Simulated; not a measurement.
# KCl (Sylvite): a many-body input that goes wrong, and its mend

Aim: the G0W0 gap of KCl (Sylvite). The first input has a fault.

Main program and level: unnamed code; G0W0 on PBE, plane waves, PAW.

### 1. The starting structure

It takes space group Fm-3m (No. 225, cubic). Conventional cell: a = 6.293 Å, b = 6.293 Å, c = 6.293 Å, α = 90.00°, β = 90.00°, γ = 90.00°. Nearest to K lie 6 Cl at 3.15 Å. Cl has 6 K at 3.15 Å nearest. Farther neighbours and most contacts between anions are not listed.

The cell and positions come from the Crystallography Open Database and are kept as given unless a step says otherwise. The default PAW set here is soft_2. Its files were made with PBE.

### 2. First try

Contents of input.yaml:

```yaml
crystal:
  lattice:
    - [0.0, 3.14647, 3.14647]
    - [3.14647, 0.0, 3.14647]
    - [3.14647, 3.14647, 0.0]
  atoms:
    - { symbol: K, position: [0.0, 0.0, 0.0] }
    - { symbol: Cl, position: [0.5, 0.5, 0.5] }
kpoints:
  mp_grid: { grid: [2, 2, 2] }
hamiltonian:
  xc: pbe
scf:
  occupations: { method: fixed }
gw:
  n_empty_bands: 101
  ecut_chi: 80
  qp_bands: [v2, c2]
  qp_kpoints: band_edges
  screening: { model: contour_deformation }
```

Started as:

```sh
$ dft run input.yaml --threads 3 --pin off --max-ram 92160MiB --backend cuda --events-out ev --progress --plain --runs-dir out --devices 1 --max-vram 13GiB
```

Numbers of over 12 decimals in the logs are rounded to 6 here.

Output:

```text
GPUs: using 1 of 1 available (devices: 1).
Engine: dft, x86_64-unknown-linux-gnu
Pseudopotentials: kind: paw
Pseudopotential: K, paw, valence charge 9, recommended cutoff 420 eV (normal), K.paw
Pseudopotential: Cl, paw, valence charge 7, recommended cutoff 420 eV (normal), Cl.paw
Functional definition: PBE
  parameter kappa = 0.804
  parameter beta = 0.066725
  exchange = pbe_x(kappa = kappa, mu = beta*pi^2/3)
  correlation = pbe_c(beta = beta)
device memory: the entry about to start is reckoned to put 0.8 GiB on a device that reports 58.2 GiB free (of which the cap on the GPU budget leaves the run 13.0 GiB)
GPU FFT provider: cuFFT
GPU libraries: cuBLAS 13.8.2, cuFFT 12.4.0, cuSOLVER 12.3.4
Crystal: 2 atoms, lattice volume = 62.302 Å³
Basis set: ecut = 420 eV, 1243 PW (Γ)
Bands: 12, of which v1, the nominal top of the filled ones, is band 8 counted from 1 (7 counted from 0)
Symmetry: 48 space group operations
Space group: Fm-3m (ITA 225), of the structure as read, at distance tolerance 4.0e-5 Å
k-points: 3 of 8
Non-local potential: K, projectors of the file, l = 0: 3, l = 1: 2, l = 2: 2
Non-local potential: Cl, projectors of the file, l = 0: 2, l = 1: 2, l = 2: 2
PAW form: soft (Blöchl's): semilocal exchange-correlation on the pseudo side does not see the compensation charge
PAW one-centre angular grid: K, 110 points (default); XC on 64 Gauss nodes
PAW one-centre angular grid: Cl, 110 points (default); XC on 64 Gauss nodes
Initial density: superposition of atomic densities (neutral atoms: chi_scale 0, normalization atom), corrected by the library's trained network
Initial wavefunctions: pseudopotential atomic-orbital guess
GPU buffer pool allocated for 27000 grid points (all kernels)
GPU transforms: local potential and band sums: pruned to the plane-wave sphere, on 30×30×30
Functional: x = pbe(κ = 0.804, μ = 0.219515), c = pbe(β = 0.066725)
SCF iter   1: F=—  HF=-2621.149750 eV  |F-HF|=—  |Δ(HF+E_count)|=         —  Δρ=1.49e-3  dr2=2.78e-3  ethr=1.77e-3  ⟨swp⟩=4.0  Hψ=191  notcnv=0  defer=2
preconditioner: auto → none  [insulator: Δε(μ)=5.182 eV  Ē_g=15.364 eV  n_scr=14 (ndim 8)  ℏωp=17.6 eV  f_vac=0.081  ε∞_Penn≈2.3]
SCF iter   2: F=—  HF=-2621.148856 eV  |F-HF|=—  |Δ(HF+E_count)|=   8.94e-4  Δρ=6.70e-4  dr2=2.47e-4  ethr=1.74e-5  ⟨swp⟩=3.0  Hψ=93  notcnv=0  defer=4
SCF iter   3: F=—  HF=-2621.148829 eV  |F-HF|=—  |Δ(HF+E_count)|=   2.75e-5  Δρ=2.27e-4  dr2=2.81e-5  ethr=1.55e-6  ⟨swp⟩=2.0  Hψ=48  notcnv=0  defer=4
SCF iter   4: F=—  HF=-2621.148862 eV  |F-HF|=—  |Δ(HF+E_count)|=   3.35e-5  Δρ=4.95e-5  dr2=1.94e-6  ethr=1.76e-7  ⟨swp⟩=2.3  Hψ=65  notcnv=0  defer=4
iter 5 did not close the SCF: its close was put off for the readings that it lacked (scf_convergence_deferred on its scf_iter line)
SCF iter   5: F=-2621.148862 eV  HF=-2621.148862 eV  |F-HF|=4.21e-9  |Δ(HF+E_count)|=   5.57e-7  Δρ=6.82e-6  dr2=2.39e-8  ethr=1.21e-8  ⟨swp⟩=2.3  Hψ=49  notcnv=0  defer=4
SCF iter   6: F=-2621.148862 eV  HF=-2621.148862 eV  |F-HF|=6.48e-10  |Δ(HF+E_count)|=   7.17e-9  Δρ=1.35e-6  dr2=6.75e-10  ethr=1.49e-10  ⟨swp⟩=3.0  Hψ=149  notcnv=0
SCF 1 converged in 6 iterations: F = -2621.148862 eV  dr2 = 6.75e-10
[...]
device memory: the entry about to start is reckoned to put 1.2 GiB on a device that reports 57.9 GiB free (of which the cap on the GPU budget leaves the run 13.0 GiB)
NSCF: frozen V_eff on 3 k-points
[...]
device memory: the entry about to start is reckoned to put 2.3 GiB on a device that reports 56.6 GiB free (of which the cap on the GPU budget leaves the run 13.0 GiB)
NSCF: frozen V_eff on 3 k-points
G₀W₀ screening: q 1/3
[... further progress lines ...]
device memory: the entry about to start is reckoned to put 0.3 GiB on a device that reports 54.1 GiB free (of which the cap on the GPU budget leaves the run 13.0 GiB)
NSCF: frozen V_eff on 1 k-points
device memory: the entry about to start is reckoned to put 0.3 GiB on a device that reports 53.9 GiB free (of which the cap on the GPU budget leaves the run 13.0 GiB)
NSCF: frozen V_eff on 1 k-points
SCF converged after 6 iterations
Free energy (F): -2621.148862 eV
Harris-Foulkes:  -2621.148862 eV  (|F-HF|=6.48e-10)
Internal energy: -2621.148862 eV  (E = F + TS)
E sigma→0 (E₀):  -2621.148862 eV
Fermi energy:    0.919444 eV
--- Per-component energies (eV) ---
  E_band       = -131.094482
  E_kinetic    = 416.707702
  E_local      = -835.817747  (includes V_loc(G=0)·N_el)
  E_nonlocal   = 41.035798
  E_hartree    = 280.538522
  E_xc         = -243.383386
  E_vxc        = -288.300090  (∫ρ·V_xc dr)
  E_paw        = -1441.209190  (= ΣΔE_a)
  E_vpaw       = -25.797405  (= ΣTr[D̂ρ^β])
  E_aug_tail   = 0.000085  (compensation charges beyond the density's cutoff)
  E_ewald      = -839.020646
  E_smearing   = -0.000000  (= −TS)
  E_closure    = 0.000000  (closes the sum)
  Σ components = -2621.148862   (vs F -2621.148862, Δ=0.00e0)
--- Band table (eV) ---
  k-point 0: bands = [... 4 lower, -9.8186, 0.9194, 0.9194, 0.9194, 6.0742, 9.2274, 9.2274, 9.2274]
  k-point 1: bands = [... 4 lower, -9.5614, -0.1427, 0.5910, 0.5910, 8.4684, 9.4907, 11.3517, 11.3517]
  k-point 2: bands = [... 4 lower, -9.8739, 0.2563, 0.6939, 0.6939, 7.4025, 9.2086, 10.9719, 11.0354]
--- G₀W₀: contour deformation, 5 samples at zero and on the imaginary axis and 1 off it, 8 q-points, 101 empty bands' worth ---
  eigenvalues of the whole cell's RPA ε∞ on this k-mesh (on a slab, of 1 + 4πα/V) = 2.4034, 2.4034, 2.4034; static W/v taken at q = 0 is 0.416074
  bands read: the sum over 109 bands ends inside a degenerate multiplet in 1 slot, whose members it reads at an even weight; the widest, k=0: bands 109 to 110 (counted from 1) at 1/2 each
  gw.qp_kpoints: band_edges: 3 of 3 stored k-points solved, in 1 pass; an edge of the gap read off the rows below is read off those points alone
    ik  band        ε_KS         Σx   Σc(E_QP)       V_xc       Z   E_QP_lin       E_QP  E_QP is
     0     7      0.9194   -21.0195     2.8639   -16.3515  0.7965    -0.9306    -0.8848  root
     0     8      0.9194   -21.0195     2.8639   -16.3515  0.7965    -0.9306    -0.8848  root
     0     9      6.0742    -4.0001    -3.2090    -7.9033  0.8520     6.7733     6.7684  root
     0    10      9.2274    -4.1673    -3.4650    -9.1844  0.8468    10.8084    10.7794  root
     1     7      0.5910   -20.3869     2.8527   -15.6874  0.7964    -1.3050    -1.2557  root
     1     8      0.5910   -20.3869     2.8527   -15.6874  0.7964    -1.3050    -1.2557  root
     1     9      8.4684    -3.6359    -3.1851    -7.5662  0.8493     9.2197     9.2136  root
     1    10      9.4907    -5.7113    -3.4611   -10.4516  0.8317    10.7932    10.7697  root
     2     7      0.6939   -20.7176     2.8558   -16.0168  0.7969    -1.1999    -1.1512  root
     2     8      0.6939   -20.7176     2.8558   -16.0168  0.7969    -1.1999    -1.1512  root
     2     9      7.4025    -3.2278    -3.1655    -7.4316  0.8529     8.4523     8.4407  root
     2    10      9.2086    -4.3730    -3.5041    -9.0070  0.8465    10.3528    10.3384  root
```

It took 8.9 s on 1 × NVIDIA H100 80GB HBM3 (shared by 6 runs) with 3 threads of AMD EPYC 7R13 (Zen 3), shared host; peak memory 1 GiB; 3.6 s of CPU time.

The column dr2 measures how far the density is from self-consistency, as an energy; F and HF (Harris–Foulkes) agree once it is small.

**Diagnosis.**

The run ended normally, though the input holds a fault or crude settings.

The fault: G0W0 on a mesh far too coarse. So few points can't sample the density or the screening, and the band edges may lie elsewhere in the zone.

It printed a gap of 7.65 eV, which is an artefact of the settings.

### 3. A better input

Now the one-shot GW correction: screening in the RPA, then the self-energy of the levels asked for.

input.yaml, the sections that differ from step 2:

```yaml
kpoints:
  mp_grid: { grid: [4, 4, 4] }
gw:
  n_empty_bands: 185
  ecut_chi: 120
  qp_bands: [v2, c2]
  qp_kpoints: band_edges
  screening: { model: contour_deformation }
# crystal, hamiltonian, scf: as in step 2
```

Output:

```text
GPUs: using 1 of 1 available (devices: 1).
[...]
GPU FFT provider: cuFFT
GPU libraries: cuBLAS 13.8.2, cuFFT 12.4.0, cuSOLVER 12.3.4
Crystal: 2 atoms, lattice volume = 62.302 Å³
Basis set: ecut = 420 eV, 1243 PW (Γ)
Bands: 12, of which v1, the nominal top of the filled ones, is band 8 counted from 1 (7 counted from 0)
[... 1 set-up line as in the run before ...]
[...]
k-points: 8 of 64
[...]
GPU buffer pool allocated for 27000 grid points (all kernels)
[...]
SCF iter   1: F=—  HF=-2621.220130 eV  |F-HF|=—  |Δ(HF+E_count)|=         —  Δρ=2.11e-4  dr2=1.54e-5  ethr=1.77e-3  ⟨swp⟩=4.4  Hψ=520  notcnv=0  defer=12
[...]
SCF iter   6: F=-2621.219872 eV  HF=-2621.219872 eV  |F-HF|=3.07e-8  |Δ(HF+E_count)|=   1.20e-7  Δρ=6.80e-6  dr2=3.83e-8  ethr=6.25e-10  ⟨swp⟩=4.4  Hψ=435  notcnv=0
SCF 1 converged in 6 iterations: F = -2621.219872 eV  dr2 = 3.83e-8
[...]
0     7      0.8537   -20.8086     2.4583   -16.3627  0.8008    -1.1828    -1.1340  root
     0     8      0.8537   -20.8086     2.4583   -16.3627  0.8008    -1.1828    -1.1340  root
     0     9      6.0426    -4.2173    -3.0044    -7.9235  0.8683     6.7479     6.7444  root
     0    10      9.2168    -4.2390    -3.3558    -9.1828  0.8604    10.8274    10.8047  root
     1     7      0.6853   -20.4939     2.4760   -16.0092  0.8003    -1.3747    -1.3233  root
     1     8      0.6853   -20.4939     2.4760   -16.0092  0.8003    -1.3747    -1.3233  root
     1     9      7.2988    -4.8886    -3.0689    -8.7549  0.8608     8.1011     8.0962  root
     1    10      9.0094    -4.2258    -3.2648    -8.8044  0.8579    10.3390    10.3231  root
[...]
7     7      0.3817   -20.1252     2.5203   -15.5257  0.8009    -1.7552    -1.6976  root
     7     8      0.3817   -20.1252     2.5203   -15.5257  0.8009    -1.7552    -1.6976  root
     7     9      8.8818    -4.2775    -3.2159    -8.6986  0.8568    10.1004    10.0870  root
     7    10      8.8818    -4.2775    -3.2159    -8.6986  0.8568    10.1004    10.0870  root
[key lines of the parts left out:]
SCF converged after 6 iterations
Free energy (F): -2621.219872 eV
Fermi energy:    0.853681 eV
```

Run time: 12 s. Hardware: 1 × NVIDIA H100 80GB HBM3 (shared by 6 runs) with 3 threads; peak memory 1.1 GiB; 5.5 s of CPU time.

This step gave:

| Item | Value |
| --- | --- |
| bands summed | 193 |
| RPA ε∞ on this mesh (eigenvalues) | 2.174, 2.174, 2.174 |
| plane waves in the screening matrix | 169 |
| q-points in the mesh | 64 |
| G0W0 gap on the mesh | 7.878 eV |
| k of the valence top | 0, 0, 0 |
| k of the conduction bottom | 0, 0, 0 |
| starting gap on the mesh | 5.189 eV |
| Z at the valence top | 0.8008 |
| Z at the conduction bottom | 0.8683 |
| least direct G0W0 gap on the computed points | 7.878 eV |

The gap on the mesh goes from 5.19 eV to 7.88 eV, a correction of +2.69 eV. Between the two edge states, bare exchange in place of the xc potential would open the gap by 8.15 eV, and correlation takes back 5.46 eV.

### 4. Summary of results

```
first try  : converged after 8.9 s
better run : G0W0 gap on the mesh 7.88 eV (4×4×4 mesh, 185 empty bands, screening to 120 eV)
```

**Reading.** The second run differs in: mesh, empty bands and screening cutoff (eV). Bands and cutoff are finite, so the gap is not at the basis limit. The miss can reach some tenths of an eV and take either sign; the mesh is an error of its own.

[Paths, hosts, dates, memory and timing lines, banners, echoed tables and standing remarks are left out of the program output.]

[Logs are printed without paths, hosts, clocks, repeated set-up lines and the standing remarks that a program may print on its own settings, such as how far it seeks lower states.]

[Runs of the session that timed out or met a known fault of the program may be left out.]

[Cells called generated may have been cut or substituted from an entry of the Crystallography Open Database or the Materials Project.]

[Hosts, paths, dates, database ids (printed as entryN), source tags and the programs' standing remarks are cut or masked in the printed files.]
